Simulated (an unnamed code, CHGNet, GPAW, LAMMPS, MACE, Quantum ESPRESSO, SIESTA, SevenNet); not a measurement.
# Forces in glassy 55SiO2-9Al2O3-9FeO-9MgO-14CaO-5Na2O (mol %) (63 atoms), program by program

One geometry of glassy 55SiO2-9Al2O3-9FeO-9MgO-14CaO-5Na2O (mol %) (63 atoms) is solved by several programs and methods. How far do their forces lie from a plane-wave PBE run?

Results are calculated, not measured.

## Step 1: The cell

The cell holds 63 atoms (12 Si, 4 Al, 2 Fe, 2 Mg, 3 Ca, 2 Na and 38 O), with edges of 9.30, 9.30 and 9.30 Å. Recipe: 63 atoms (12 Si, 4 Al, 2 Fe, 2 Mg, 3 Ca, 2 Na, 38 O) placed at random at 2.67 g/cm³, melted at 3000 K for 20 ps at fixed volume with the Buckingham and Coulomb pair potential of Guillot and Sator (Geochim. Cosmochim. Acta 71, 1249 (2007)) with the boron terms of Wang et al. (J. Non-Cryst. Solids 498, 294 (2018)). Quenched from 3000 K to 300 K at 1000 K/ps and fixed volume, held 10 ps at zero pressure. The density is 2.85 g/cm³.

## Step 2: The reference input

Quantum ESPRESSO 7.5: Kohn-Sham DFT, PBE, SSSP efficiency 1.3.0 pseudopotentials, plane waves. Its input, pw.in:

```
&control
  calculation = 'scf'
  pseudo_dir = './pseudo'
  outdir = './tmp'
  disk_io = 'none'
  tprnfor = .true.
  tstress = .true.
/
&system
  ibrav = 0
  nat = 63
  ntyp = 7
  ecutwfc = 60
  ecutrho = 480
  nosym = .true.
  occupations = 'smearing'
  smearing = 'fd'
  degauss = 0.003675
  nspin = 2
  starting_magnetization(3) = -0.5
/
&electrons
  conv_thr = 3.2e-07
  electron_maxstep = 100
  mixing_beta = 0.2
  mixing_mode = 'local-TF'
  diagonalization = 'david'
/
ATOMIC_SPECIES
Si 28.085 Si.upf
Al 26.982 Al.upf
Fe2 55.845 Fe.upf
Mg 24.305 Mg.upf
Ca 40.078 Ca.upf
Na 22.990 Na.upf
O 15.999 O.upf
CELL_PARAMETERS angstrom
9.29724 0.00000 0.00000
0.00000 9.29724 0.00000
0.00000 0.00000 9.29724
ATOMIC_POSITIONS crystal
Si 0.98846 0.39398 0.71751
Si 0.13892 0.72327 0.91862
Si 0.54132 0.67251 0.20406
Si 0.40546 0.07208 0.10884
[... 57 atom lines left out ...]
O 0.41753 0.18490 0.23502
O 0.04479 0.02320 0.10531
K_POINTS gamma
```

```console
$ OMP_NUM_THREADS=1 mpirun -np 4 pw.x -in pw.in > output.txt
```

Run time: 6.5 min. Hardware: 4 MPI ranks of Arm Neoverse V1, shared host; peak memory 2.6 GiB.

It converged with an r.m.s. force component of 1.0 eV/Å and a pressure of 3.4 GPa.

Its highest filled and lowest empty levels lie 0.42 eV apart on its k-points.

## Step 3: The other programs

- CHGNet: machine-learned potential, published weights.
- GPAW 26.7.0: PAW with atomic orbitals (LCAO), plane waves or a real-space grid of spacing h.
- MACE: machine-learned potential, published weights.
- Quantum ESPRESSO 7.5: plane waves; labels (QE) give functional, pseudopotential set and cutoffs of waves/density.
- SIESTA 5.4.2: numerical atomic orbitals, whose automatically made sets are far from complete, with PseudoDojo norm-conserving potentials that we converted to its format (checked against plane waves on the same files for H, C, O, Si, Ge and Ca alone); labels give functional, basis size, energy shift and mesh cutoff.
- SevenNet: machine-learned potential, published weights.

All use the same cell and atoms, and the electronic-structure runs the same k-mesh.

## Step 4: Side by side

Differences are against the reference: forces as r.m.s. over components, share as that over the reference's r.m.s. force, slope as the fitted ratio of a run's forces to the reference's.

```tsv
run	Δ force, r.m.s. (meV/Å)	share (%)	slope	Δ pressure (GPa)	Δ gap (eV)	cores	CPU time	memory (GiB)
reference	-	-	-	-	-	4	26 min	2.6
CHGNet r2SCAN potential	337	33.4	0.721	-4.70	-	1	-	-
GPAW PBE, LCAO dzp, h 0.18 Å	328	32.5	1.135	-	-0.0388	1	-	-
GPAW PBE, LCAO dzp, h 0.25 Å (coarse)	910	90.2	1.150	-	-0.0444	1	-	-
GPAW PBE, grid h 0.2 Å	110	10.9	1.038	-	-0.0082	4	-	-
GPAW PBE, plane waves 600 eV	119	11.8	1.042	-2.19	-0.0066	2	-	-
MACE MP-0b2 small potential	155	15.3	0.915	-0.0986	-	1	-	-
QE PBE+D3(BJ), sssp-1.3.0-efficiency, 60/480 Ry	6.16	0.611	1.001	-2.25	0	4	26 min	2.6
SIESTA PBE, DZP, shift 0.01 Ry, mesh 500 Ry	236	23.4	1.089	2.22	-0.0743	4	-	-
SIESTA PBE, DZP, shift 0.04 Ry, mesh 500 Ry (coarse)	331	32.8	1.085	-9.79	0.0489	2	-	-
SIESTA revPBE, PBE potentials, DZP, shift 0.01 Ry, mesh 500 Ry	237	23.5	1.091	3.87	-0.0509	4	-	-
SevenNet l3i5 potential	122	12.1	0.962	-0.0178	-	1	-	-
```

Rows marked coarse were listed beforehand as settings not expected to be converged; some can still land near the reference.

Runs without a result: GPAW PBE, LCAO szp(dzp), h 0.18 Å (cut off at its time limit).

CPU time is summed over cores on shared hosts, so it is rough.

## Step 5: What came out

Forces lie from 0.61 % (QE PBE+D3(BJ), sssp-1.3.0-efficiency, 60/480 Ry) to 90 % (GPAW PBE, LCAO dzp, h 0.25 Å, coarse) of the reference's r.m.s. force of 1.0 eV/Å away from it. Other PBE runs on plane waves or a grid: GPAW PBE, grid h 0.2 Å 11 % and GPAW PBE, plane waves 600 eV 12 % of the r.m.s. force; potentials, cutoffs or grids differ between them, and this table alone doesn't tell which side is nearer the exact PBE result. The PBE runs in local orbitals, coarse settings apart, differ by 23 % (SIESTA PBE, DZP, shift 0.01 Ry, mesh 500 Ry) to 32 % (GPAW PBE, LCAO dzp, h 0.18 Å); basis, grid and potentials can all enter. Machine-learned potentials differ by 12 % (SevenNet l3i5 potential) to 33 % (CHGNet r2SCAN potential); they were trained on other programs' data, some at another functional, the PBE(+U) sets with a Hubbard term on some transition metals in oxides and fluorides.

In the reference's own program, potentials and cutoffs, a change of model alone moves forces by 0.61 % (QE PBE+D3(BJ), sssp-1.3.0-efficiency, 60/480 Ry). Other rows with another functional or a dispersion term differ by 24 % (SIESTA revPBE, PBE potentials, DZP, shift 0.01 Ry, mesh 500 Ry), which mixes the change of model with differences of basis and potentials, some of them made for another functional. Runs with settings chosen to be coarse differ by 33 % (SIESTA PBE, DZP, shift 0.04 Ry, mesh 500 Ry) to 90 % (GPAW PBE, LCAO dzp, h 0.25 Å), their programs' other errors included. GPAW PBE, LCAO dzp, h 0.18 Å stiffens the forces by a factor of 1.14 while following their directions (correlation 0.968); the difference isn't even, but is largest on one element. From GPAW PBE, LCAO dzp, h 0.25 Å to the finer GPAW PBE, LCAO dzp, h 0.18 Å the share falls from 90 to 32 %. Pressures at PBE, coarse settings apart, lie -2.19 to +2.22 GPa from the reference's. Gaps at PBE, coarse settings apart, lie -0.07 to -0.01 eV from the reference's.

Caveats: The potentials hold different valence shells: 372 electrons in the reference, 368 in GPAW and 388 in SIESTA; this bears on differences. The reference's pressure holds the uncorrected Pulay stress of its 60 Ry basis, so small pressure differences may be the reference's own error. Machine-learned potentials mimic data converged in k, so the reference's own k-point error enters their differences. The quench rate of 1000 K/ps is many orders above laboratory rates, so the cell is likely richer in defects and strain than a real sample. The network of bonds at the start is that of the classical potential that made the cell, and needn't be the one that DFT or experiment would give. With open d shells in the cell, the gap can be one between d levels of these ions, not the gap of the host. The electronic-structure runs sample only Γ, in a cell whose shortest periodic width is 9 Å. Where levels are smeared, the DFT runs use Fermi–Dirac occupations at 580 K (0.05 eV), and energies are free energies. The reference's cutoffs and mesh weren't converged further here.

[Logs are printed without paths, hosts, clocks, repeated set-up lines and the standing remarks that a program may print on its own settings, such as how far it seeks lower states.]

[Hosts, paths, dates, database ids (printed as entryN), source tags and the programs' standing remarks are cut or masked in the printed files.]

[Cells were taken only where this reference lay near another plane-wave run.]
